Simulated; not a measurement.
**The substitutional impurity Pb_Si in Si3N4 (P6_3/m) at charge −2**

How does the lattice of Si3N4 (P6_3/m) respond to Pb_Si at charge −2, and which states lie at the filling edge? The model is a cell of 126 host atoms with 1 Si taken out and 1 Pb put in.

Method: plane-wave PAW DFT, PBEsol; relaxation and single points of a defect supercell at fixed charge in a uniform background.

## (1) Set-up

The cell holds 126 atoms: 53 Si, 72 N and 1 Pb. Its edges and angles: a = 13.206 Å, b = 13.206 Å, c = 8.731 Å, α = 90.0°, β = 90.0°, γ = 120.0°. It derives from Si3N4 (space group P6_3/m). Nearest the centre at fractional (0.353, 0.473, 0.583): Pb44 at 0.00 Å, N62 at 1.73 Å, N113 at 1.74 Å, N71 at 1.74 Å, N67 at 1.74 Å, Si86 at 2.91 Å, Si2 at 2.91 Å, Si56 at 3.00 Å. The cell carries charge −2.

Known beforehand: the electronic dielectric constant, (4.29, 4.29, 4.37), and the static one, (8.29, 8.29, 8.25), from a response run on this crystal (DFPT, PBEsol) at that run's own cell.

The cell's shortest repeat is 8.7 Å.

## (2) Relaxation, PBEsol

Random displacements of about 0.05 Å break the site symmetry at the start, so that the relaxation can reach a distorted minimum if there is one. Forces are taken at one point at (¼, ¼, ¼). The cell holds 2 electrons more than the neutral one, with a uniform background that keeps it neutral on the whole.

File qm2.relax/input.yaml:

```yaml
crystal:
  lattice:
    - [11.43668588, 6.60297367, 0.0]
    - [-11.43668588, 6.60297367, 0.0]
    - [0.0, 0.0, 8.73076733]
  atoms:
    - { symbol: Si, position: [0.01950046, 0.80655545, 0.25] }
    - { symbol: Si, position: [0.3528338, 0.47322211, 0.25] }
    - { symbol: Si, position: [0.68616713, 0.13988878, 0.25] }
    - { symbol: Si, position: [0.21294502, 0.01950046, 0.08333333] }
    - { symbol: Si, position: [0.54627835, 0.68616713, 0.08333333] }
    - { symbol: Si, position: [0.87961168, 0.3528338, 0.08333333] }
    - { symbol: Si, position: [0.13988878, 0.45372165, 0.08333333] }
    - { symbol: Si, position: [0.47322211, 0.12038832, 0.08333333] }
    - { symbol: Si, position: [0.80655545, 0.78705498, 0.08333333] }
    - { symbol: Si, position: [0.19344455, 0.21294502, 0.25] }
    - { symbol: Si, position: [0.52677789, 0.87961168, 0.25] }
    - { symbol: Si, position: [0.86011122, 0.54627835, 0.25] }
    - { symbol: Si, position: [0.12038832, 0.6471662, 0.25] }
    - { symbol: Si, position: [0.45372165, 0.31383287, 0.25] }
    - { symbol: Si, position: [0.78705498, 0.98049954, 0.25] }
    - { symbol: Si, position: [0.31383287, 0.86011122, 0.08333333] }
    - { symbol: Si, position: [0.6471662, 0.52677789, 0.08333333] }
    - { symbol: Si, position: [0.98049954, 0.19344455, 0.08333333] }
    - { symbol: "N", position: [0.0, 0.66666667, 0.25] }
    - { symbol: "N", position: [0.33333333, 0.33333333, 0.25] }
    - { symbol: "N", position: [0.66666667, 0.0, 0.25] }
    - { symbol: "N", position: [0.0, 0.33333333, 0.08333333] }
    - { symbol: "N", position: [0.33333333, 0.0, 0.08333333] }
    - { symbol: "N", position: [0.66666667, 0.66666667, 0.08333333] }
    - { symbol: "N", position: [0.21345843, 0.45653274, 0.25] }
    - { symbol: "N", position: [0.54679176, 0.12319941, 0.25] }
    - { symbol: "N", position: [0.8801251, 0.78986608, 0.25] }
    - { symbol: "N", position: [0.09025902, 0.8801251, 0.08333333] }
    - { symbol: "N", position: [0.42359235, 0.54679176, 0.08333333] }
    - { symbol: "N", position: [0.75692569, 0.21345843, 0.08333333] }
    - { symbol: "N", position: [0.12319941, 0.57640765, 0.08333333] }
    - { symbol: "N", position: [0.45653274, 0.24307431, 0.08333333] }
    - { symbol: "N", position: [0.78986608, 0.90974098, 0.08333333] }
    - { symbol: "N", position: [0.21013392, 0.09025902, 0.25] }
    - { symbol: "N", position: [0.54346726, 0.75692569, 0.25] }
    - { symbol: "N", position: [0.87680059, 0.42359235, 0.25] }
    - { symbol: "N", position: [0.1198749, 0.21013392, 0.08333333] }
    - { symbol: "N", position: [0.45320824, 0.87680059, 0.08333333] }
    - { symbol: "N", position: [0.78654157, 0.54346726, 0.08333333] }
    - { symbol: "N", position: [0.24307431, 0.78654157, 0.25] }
    - { symbol: "N", position: [0.57640765, 0.45320824, 0.25] }
    - { symbol: "N", position: [0.90974098, 0.1198749, 0.25] }
    - { symbol: Si, position: [0.01950046, 0.80655545, 0.58333333] }
    - { symbol: Pb, position: [0.3528338, 0.47322211, 0.58333333] }
    - { symbol: Si, position: [0.68616713, 0.13988878, 0.58333333] }
    - { symbol: Si, position: [0.21294502, 0.01950046, 0.41666667] }
    - { symbol: Si, position: [0.54627835, 0.68616713, 0.41666667] }
    - { symbol: Si, position: [0.87961168, 0.3528338, 0.41666667] }
    - { symbol: Si, position: [0.13988878, 0.45372165, 0.41666667] }
    - { symbol: Si, position: [0.47322211, 0.12038832, 0.41666667] }
    - { symbol: Si, position: [0.80655545, 0.78705498, 0.41666667] }
    - { symbol: Si, position: [0.19344455, 0.21294502, 0.58333333] }
    - { symbol: Si, position: [0.52677789, 0.87961168, 0.58333333] }
    - { symbol: Si, position: [0.86011122, 0.54627835, 0.58333333] }
    - { symbol: Si, position: [0.12038832, 0.6471662, 0.58333333] }
    - { symbol: Si, position: [0.45372165, 0.31383287, 0.58333333] }
    - { symbol: Si, position: [0.78705498, 0.98049954, 0.58333333] }
    - { symbol: Si, position: [0.31383287, 0.86011122, 0.41666667] }
    - { symbol: Si, position: [0.6471662, 0.52677789, 0.41666667] }
    - { symbol: Si, position: [0.98049954, 0.19344455, 0.41666667] }
    - { symbol: "N", position: [0.0, 0.66666667, 0.58333333] }
    - { symbol: "N", position: [0.33333333, 0.33333333, 0.58333333] }
    - { symbol: "N", position: [0.66666667, 0.0, 0.58333333] }
    - { symbol: "N", position: [0.0, 0.33333333, 0.41666667] }
    - { symbol: "N", position: [0.33333333, 0.0, 0.41666667] }
    - { symbol: "N", position: [0.66666667, 0.66666667, 0.41666667] }
    - { symbol: "N", position: [0.21345843, 0.45653274, 0.58333333] }
    - { symbol: "N", position: [0.54679176, 0.12319941, 0.58333333] }
    - { symbol: "N", position: [0.8801251, 0.78986608, 0.58333333] }
    - { symbol: "N", position: [0.09025902, 0.8801251, 0.41666667] }
    - { symbol: "N", position: [0.42359235, 0.54679176, 0.41666667] }
    - { symbol: "N", position: [0.75692569, 0.21345843, 0.41666667] }
    - { symbol: "N", position: [0.12319941, 0.57640765, 0.41666667] }
    - { symbol: "N", position: [0.45653274, 0.24307431, 0.41666667] }
    - { symbol: "N", position: [0.78986608, 0.90974098, 0.41666667] }
    - { symbol: "N", position: [0.21013392, 0.09025902, 0.58333333] }
    - { symbol: "N", position: [0.54346726, 0.75692569, 0.58333333] }
    - { symbol: "N", position: [0.87680059, 0.42359235, 0.58333333] }
    - { symbol: "N", position: [0.1198749, 0.21013392, 0.41666667] }
    - { symbol: "N", position: [0.45320824, 0.87680059, 0.41666667] }
    - { symbol: "N", position: [0.78654157, 0.54346726, 0.41666667] }
    - { symbol: "N", position: [0.24307431, 0.78654157, 0.58333333] }
    - { symbol: "N", position: [0.57640765, 0.45320824, 0.58333333] }
    - { symbol: "N", position: [0.90974098, 0.1198749, 0.58333333] }
    - { symbol: Si, position: [0.01950046, 0.80655545, 0.91666667] }
    - { symbol: Si, position: [0.3528338, 0.47322211, 0.91666667] }
    - { symbol: Si, position: [0.68616713, 0.13988878, 0.91666667] }
    - { symbol: Si, position: [0.21294502, 0.01950046, 0.75] }
    - { symbol: Si, position: [0.54627835, 0.68616713, 0.75] }
    - { symbol: Si, position: [0.87961168, 0.3528338, 0.75] }
    - { symbol: Si, position: [0.13988878, 0.45372165, 0.75] }
    - { symbol: Si, position: [0.47322211, 0.12038832, 0.75] }
    - { symbol: Si, position: [0.80655545, 0.78705498, 0.75] }
    - { symbol: Si, position: [0.19344455, 0.21294502, 0.91666667] }
    - { symbol: Si, position: [0.52677789, 0.87961168, 0.91666667] }
    - { symbol: Si, position: [0.86011122, 0.54627835, 0.91666667] }
    - { symbol: Si, position: [0.12038832, 0.6471662, 0.91666667] }
    - { symbol: Si, position: [0.45372165, 0.31383287, 0.91666667] }
    - { symbol: Si, position: [0.78705498, 0.98049954, 0.91666667] }
    - { symbol: Si, position: [0.31383287, 0.86011122, 0.75] }
    - { symbol: Si, position: [0.6471662, 0.52677789, 0.75] }
    - { symbol: Si, position: [0.98049954, 0.19344455, 0.75] }
    - { symbol: "N", position: [0.0, 0.66666667, 0.91666667] }
    - { symbol: "N", position: [0.33333333, 0.33333333, 0.91666667] }
    - { symbol: "N", position: [0.66666667, 0.0, 0.91666667] }
    - { symbol: "N", position: [0.0, 0.33333333, 0.75] }
    - { symbol: "N", position: [0.33333333, 0.0, 0.75] }
    - { symbol: "N", position: [0.66666667, 0.66666667, 0.75] }
    - { symbol: "N", position: [0.21345843, 0.45653274, 0.91666667] }
    - { symbol: "N", position: [0.54679176, 0.12319941, 0.91666667] }
    - { symbol: "N", position: [0.8801251, 0.78986608, 0.91666667] }
    - { symbol: "N", position: [0.09025902, 0.8801251, 0.75] }
    - { symbol: "N", position: [0.42359235, 0.54679176, 0.75] }
    - { symbol: "N", position: [0.75692569, 0.21345843, 0.75] }
    - { symbol: "N", position: [0.12319941, 0.57640765, 0.75] }
    - { symbol: "N", position: [0.45653274, 0.24307431, 0.75] }
    - { symbol: "N", position: [0.78986608, 0.90974098, 0.75] }
    - { symbol: "N", position: [0.21013392, 0.09025902, 0.91666667] }
    - { symbol: "N", position: [0.54346726, 0.75692569, 0.91666667] }
    - { symbol: "N", position: [0.87680059, 0.42359235, 0.91666667] }
    - { symbol: "N", position: [0.1198749, 0.21013392, 0.75] }
    - { symbol: "N", position: [0.45320824, 0.87680059, 0.75] }
    - { symbol: "N", position: [0.78654157, 0.54346726, 0.75] }
    - { symbol: "N", position: [0.24307431, 0.78654157, 0.91666667] }
    - { symbol: "N", position: [0.57640765, 0.45320824, 0.91666667] }
    - { symbol: "N", position: [0.90974098, 0.1198749, 0.91666667] }
  host:
    repeats: [1, 1, 3]
    atoms:
      - { symbol: Si, position: [0.01950046, 0.80655545, 0.75] }
      - { symbol: Si, position: [0.3528338, 0.47322211, 0.75] }
      # ... 40 more atoms of the perfect host
total_charge: -2
basis:
  ecutwfc: 420
  xc_grid: 2
hamiltonian:
  xc: pbesol
  pseudopotentials: { kind: paw, paw: { folder: soft_1 }, xc_functional: pbe }
kpoints:
  mp_grid: { grid: [1, 1, 1], shift: [0.25, 0.25, 0.25] }
scf:
  occupations: { method: fixed }
  max_iter: 100
output:
  forces: true
  charged_corrections:
    epsilon: [4.29, 4.29, 4.37]
    static_epsilon: [8.29, 8.29, 8.25]
    defect_position: [0.352834, 0.473222, 0.583333]
relax:
  f_tol: 0.02
  max_steps: 80
  random_displacement: { amplitude: 0.05, seed: 5514 }
checkpoint:
  write: "../qm2.relax.run"
  compress: false
  write_wavefunctions: true
  write_every: 100000
```

Run with:

```sh
$ dft run input.yaml --threads 4 --pin off --max-ram 15073MiB --backend cpu --events-out ev --progress --plain --runs-dir out
```

Numbers of over 12 decimals in the logs are rounded to 6 here.

The log of the run:

```text
[... repeated set-up lines and file paths are left out, and long positions are rounded to six places ...]
Engine: dft, x86_64-unknown-linux-gnu
Pseudopotentials: kind: paw
Pseudopotential: Si, paw, valence charge 4, recommended cutoff 420 eV (normal), soft_1/Si.paw
Pseudopotential: N, paw, valence charge 5, recommended cutoff 420 eV (normal), soft_1/N.paw
Pseudopotential: Pb, paw, valence charge 14, recommended cutoff 420 eV (normal), soft_1/Pb.paw
Functional definition: PBEsol
  exchange = pbesol_x
  correlation = pbesol_c
Crystal: 126 atoms, lattice volume = 1318.628 Å³
Basis set: ecut = 420 eV, 25805 PW (Γ), exchange–correlation on 180×180×120 points (8 copies of the dense FFT grid, shifted against one another)
Bands: 420, of which v1, the nominal top of the filled ones, is band 294 counted from 1 (293 counted from 0)
Symmetry: 1 space group operations
k-points: 1
Non-local potential: Si, projectors of the file, l = 0: 2, l = 1: 2, l = 2: 1
Non-local potential: N, projectors of the file, l = 0: 2, l = 1: 2, l = 2: 1
Non-local potential: Pb, projectors of the file, l = 0: 2, l = 1: 2, l = 2: 2, l = 3: 1
PAW form: soft (Blöchl's): semilocal exchange-correlation on the pseudo side does not see the compensation charge
PAW frozen core: Si, regenerated for the run's functional, and the local potential with it (the file was generated under x = pbe(κ = 0.804, μ = 0.219515), c = pbe(β = 0.066725))
PAW frozen core: N, regenerated for the run's functional, and the local potential with it (the file was generated under x = pbe(κ = 0.804, μ = 0.219515), c = pbe(β = 0.066725))
PAW frozen core: Pb, regenerated for the run's functional, and the local potential with it (the file was generated under x = pbe(κ = 0.804, μ = 0.219515), c = pbe(β = 0.066725))
PAW one-centre angular grid: Si, 110 points (default); XC on 64 Gauss nodes
PAW one-centre angular grid: N, 110 points (default); XC on 64 Gauss nodes
PAW one-centre angular grid: Pb, 590 points (default); XC on 64 Gauss nodes
Initial density: superposition of atomic densities (chi_scale 0.1, normalization cell, long waves kept (reshape's long-wave potential 0.03 eV rms))
Initial wavefunctions: pseudopotential atomic-orbital guess
Functional: x = pbesol(κ = 0.804, μ = 0.123457), c = pbesol(β = 0.046)
SCF iter   1: F=—  HF=-72147.551999 eV  |F-HF|=—  |Δ(HF+E_count)|=         —  Δρ=1.46e-1  dr2=2.93e2  ethr=3.10e-3  ⟨swp⟩=7.0  Hψ=1846  notcnv=0  defer=120
preconditioner: auto → Resta (q_TF=auto, 2.385 Å⁻¹)  ε∞=3.6  [insulator: Δε(μ)=0.075 eV  Ē_g=15.471 eV  n_scr=282 (ndim 8)  ℏωp=24.8 eV  f_vac=0.010  ε∞_Penn≈3.6]
SCF iter   2: F=—  HF=-72059.875024 eV  |F-HF|=—  |Δ(HF+E_count)|=    8.77e1  Δρ=4.80e-2  dr2=1.78e1  ethr=3.10e-3  ⟨swp⟩=6.0  Hψ=1175  notcnv=0  defer=123
SCF iter   3: F=—  HF=-72056.460064 eV  |F-HF|=—  |Δ(HF+E_count)|=    3.41e0  Δρ=2.38e-2  dr2=4.56e0  ethr=3.03e-3  ⟨swp⟩=4.0  Hψ=440  notcnv=0  defer=124
SCF iter   4: F=—  HF=-72056.094239 eV  |F-HF|=—  |Δ(HF+E_count)|=   3.66e-1  Δρ=4.83e-3  dr2=6.22e-1  ethr=7.75e-4  ⟨swp⟩=5.0  Hψ=531  notcnv=0  defer=124
SCF iter   5: F=—  HF=-72055.987570 eV  |F-HF|=—  |Δ(HF+E_count)|=   1.07e-1  Δρ=2.36e-3  dr2=8.90e-2  ethr=1.06e-4  ⟨swp⟩=5.0  Hψ=622  notcnv=0  defer=124
SCF iter   6: F=—  HF=-72056.021318 eV  |F-HF|=—  |Δ(HF+E_count)|=   3.37e-2  Δρ=2.11e-3  dr2=2.84e-1  ethr=1.51e-5  ⟨swp⟩=7.0  Hψ=675  notcnv=0  defer=124  recentre
SCF iter   7: F=—  HF=-72056.014272 eV  |F-HF|=—  |Δ(HF+E_count)|=   7.05e-3  Δρ=1.13e-3  dr2=5.90e-2  ethr=1.51e-5  ⟨swp⟩=7.0  Hψ=526  notcnv=0  defer=124
SCF iter   8: F=—  HF=-72056.010249 eV  |F-HF|=—  |Δ(HF+E_count)|=   4.02e-3  Δρ=6.80e-4  dr2=1.60e-2  ethr=1.00e-5  ⟨swp⟩=5.0  Hψ=309  notcnv=0  defer=124
SCF iter   9: F=—  HF=-72056.009974 eV  |F-HF|=—  |Δ(HF+E_count)|=   2.75e-4  Δρ=2.91e-4  dr2=3.68e-3  ethr=2.71e-6  ⟨swp⟩=5.0  Hψ=527  notcnv=0  defer=124
[...]
relax step  16: F+E_penalty+E_count = -72072.94583719 eV  Δ(F+E_penalty+E_count) = +3.133e-2 eV  max|allowed force component| = 6.390e-1 eV/Å  Δτ_max = 0.0628 Å  (5 SCF iters, dr2 threshold 2.89e-5 eV, rejected (line search))
relax step  18: F+E_penalty+E_count = -72072.98692236 eV  Δ(F+E_penalty+E_count) = -1.462e-3 eV  max|allowed force component| = 1.607e-2 eV/Å  Δτ_max = 0.0053 Å  (4 SCF iters, dr2 threshold 3.24e-6 eV, accepted)
relax step  19: F+E_penalty+E_count = -72072.98692341 eV  Δ(F+E_penalty+E_count) = -1.049e-6 eV  max|allowed force component| = 1.634e-2 eV/Å  Δτ_max = 0.0000 Å  (4 SCF iters, accepted)
NSCF: frozen V_eff on 1 k-points
[...]
SCF converged after 4 iterations
Free energy (F): -72072.986923 eV
Harris-Foulkes:  -72072.986923 eV  (|F-HF|=2.66e-9)
Internal energy: -72072.986923 eV  (E = F + TS)
E sigma→0 (E₀):  -72072.986923 eV
Fermi energy:    9.108122 eV
--- Per-component energies (eV) ---
  E_band       = 546.461376
  E_kinetic    = 12244.437805
  E_local      = -18993.670360  (includes V_loc(G=0)·N_el)
  E_nonlocal   = 3969.896029
  E_hartree    = 6724.478635
  E_xc         = -7547.392548
  E_vxc        = -8254.251261  (∫ρ·V_xc dr)
  E_paw        = -45542.567965  (= ΣΔE_a)
  E_vpaw       = -1868.970414  (= ΣTr[D̂ρ^β])
  E_aug_tail   = 0.064649  (compensation charges beyond the density's cutoff)
  E_ewald      = -22931.991170
  E_core_change = 3.758002  (= ΣΔE_core)
  E_smearing   = -0.000000  (= −TS)
  E_closure    = 0.000000  (closes the sum)
  E_deformation_potential = -32.923414  (in the stress; not in F)
  Σ components = -72072.986923   (vs F -72072.986923, Δ=0.00e0)
--- Forces (eV/Å), atoms counted from 1 ---
  atom   1  Si    -0.00393302     0.00004486     0.00208316
  atom   2  Si    -0.00254993    -0.00291834    -0.00479949
  [... 41 atoms left out ...]
  atom  44  Pb     0.00490805    -0.00744924    -0.00113279
  [... 2 atoms left out ...]
  atom  47  Si    -0.00030752    -0.00760708    -0.00473203
  [... 4 atoms left out ...]
  atom  52  Si    -0.00197690     0.00179394     0.00066635
  [... 3 atoms left out ...]
  atom  56  Si     0.00311721     0.00130687     0.00044648
  [... 5 atoms left out ...]
  atom  62  N     -0.00791537     0.00553168    -0.00080240
  [... 4 atoms left out ...]
  atom  67  N     -0.00131666     0.00416579    -0.00119216
  [... 3 atoms left out ...]
  atom  71  N     -0.00138188     0.01537387     0.00646661
  [... 14 atoms left out ...]
  atom  86  Si    -0.00247422    -0.00292466     0.00335522
  [... 26 atoms left out ...]
  atom 113  N     -0.00017491     0.01228457    -0.00393520
  [... 13 atoms left out ...]
  max |Σ_I F_I| component: 1.67e-5 eV/Å
--- Charged-cell corrections in eV (Makov–Payne, q = -2.000 e, ε = [8.290, 8.290, 8.250]) ---
  F (periodic)     = -72072.986923  (uncorrected; the corrections below are reported, never added to it)
  E_corr1          = +0.873158  (monopole, q²α_M/2ε̄L, of the cell on which ε is isotropic)
  F Makov-Payne    = -72072.113765  (F + E_corr1; no measured alignment; for a localised charge, not one spread in a band: unchecked)
  no potential alignment in this run, which stands beside a crystal: run the host's input off dft write-host-input, and read the two finished runs by dft place-levels (neither reads a slab, a wire or a sheet, whose cell leaves a vacuum)
--- Band table (eV) ---
  k-point 0: bands = ["-9.7998", "-9.6721", "-9.4299", "-9.1654", [... 412 left out ...] "17.2725", "17.3237", "17.3486", "17.3700"]
--- Relaxed structure (19 steps of the walk, 18 accepted, 0 SCFs on fresh bases) ---
  F+E_penalty+E_count = -72072.98692341 eV   max|allowed force component| = 1.634e-2 eV/Å
  atoms:
    - { symbol: Si, position: [0.021514, 0.805290, 0.248936] }
    - { symbol: Si, position: [0.354577, 0.476389, 0.256261] }
    [... 41 atoms left out ...]
    - { symbol: Pb, position: [0.340423, 0.612963, 0.583319] }
    [... 2 atoms left out ...]
    - { symbol: Si, position: [0.556777, 0.689150, 0.410816] }
    [... 4 atoms left out ...]
    - { symbol: Si, position: [0.198743, 0.218113, 0.583286] }
    [... 3 atoms left out ...]
    - { symbol: Si, position: [0.449029, 0.314621, 0.583289] }
    [... 5 atoms left out ...]
    - { symbol: N, position: [0.332474, 0.326492, 0.583319] }
    [... 4 atoms left out ...]
    - { symbol: N, position: [0.186275, 0.431837, 0.583251] }
    [... 3 atoms left out ...]
    - { symbol: N, position: [0.432420, 0.560224, 0.404287] }
    [... 14 atoms left out ...]
    - { symbol: Si, position: [0.354581, 0.476393, 0.910308] }
    [... 26 atoms left out ...]
    - { symbol: N, position: [0.432414, 0.560205, 0.762252] }
    [... 13 atoms left out ...]
```

Wall time 5.6 min (4 threads of Intel Xeon Platinum 8559C (Emerald Rapids), shared host); peak memory 3.2 GiB.

The steps of the relaxation:

```
step  energy less that of the first step (eV)  largest force component (eV/Å)
   1                                   0.0000                         15.0097
   2                                  -8.4924                          5.4786
   3                                 -13.4760                          2.7983
   4                                 -14.3678                          1.1745
   5                                 -14.7409                          0.3719
   6                                 -14.9061                          0.4508
   7                                 -15.1030                          0.5469
   8                                 -15.3028                          0.5658
   9                                 -15.4993                          0.5510
  10                                 -15.7288                          0.8006
  11                                 -16.0004                          1.0422
  12                                 -16.3302                          0.7825
  13                                 -16.6282                          0.5798
  14                                 -16.9047                          0.4958
  15                                 -16.9671                          0.2903
  16                                 -16.9358                          0.6390
  17                                 -16.9754                          0.1285
  18                                 -16.9768                          0.0161
  19                                 -16.9768                          0.0163
```

Relaxation step 16 was tried and not accepted.

The atoms that moved most (Å, from the sites as typed, ahead of the random displacement, the mean shift of all atoms taken out):

```
atom      dx      dy      dz  length
Pb44  -1.742   0.840   0.000   1.934
 N67  -0.031  -0.343   0.000   0.345
 N77   0.124   0.186   0.000   0.224
 N71  -0.055   0.146  -0.108   0.190
N113  -0.055   0.146   0.107   0.189
 N35   0.052   0.144  -0.028   0.155
N119   0.052   0.144   0.028   0.155
Si49   0.011  -0.152   0.001   0.152
```

The largest force component ends at 0.0163 eV/Å, within the tolerance of 0.02 eV/Å. The energy fell by 16.98 eV, counted from the randomly displaced start.

Neighbours of Pb44 at the end:

```
atom  distance (Å)
 N67         2.235
N113         2.291
 N71         2.291
 N77         2.605
Si89         2.927
Si47         2.927
Si91         2.951
Si49         2.951
```

(Continued in part 2 of 2.)

[Logs are printed without paths, hosts, clocks, repeated set-up lines and the standing remarks that a program may print on its own settings, such as how far it seeks lower states.]

[Hosts, paths, dates, database ids (printed as entryN), source tags and the programs' standing remarks are cut or masked in the printed files.]

[A defect's name tells the site on which it was built; relaxed atoms can leave that site.]

[For some hosts the program warned that the k-mesh of the response run may be too coarse for force constants and the static dielectric constant; such warnings are not shown here.]
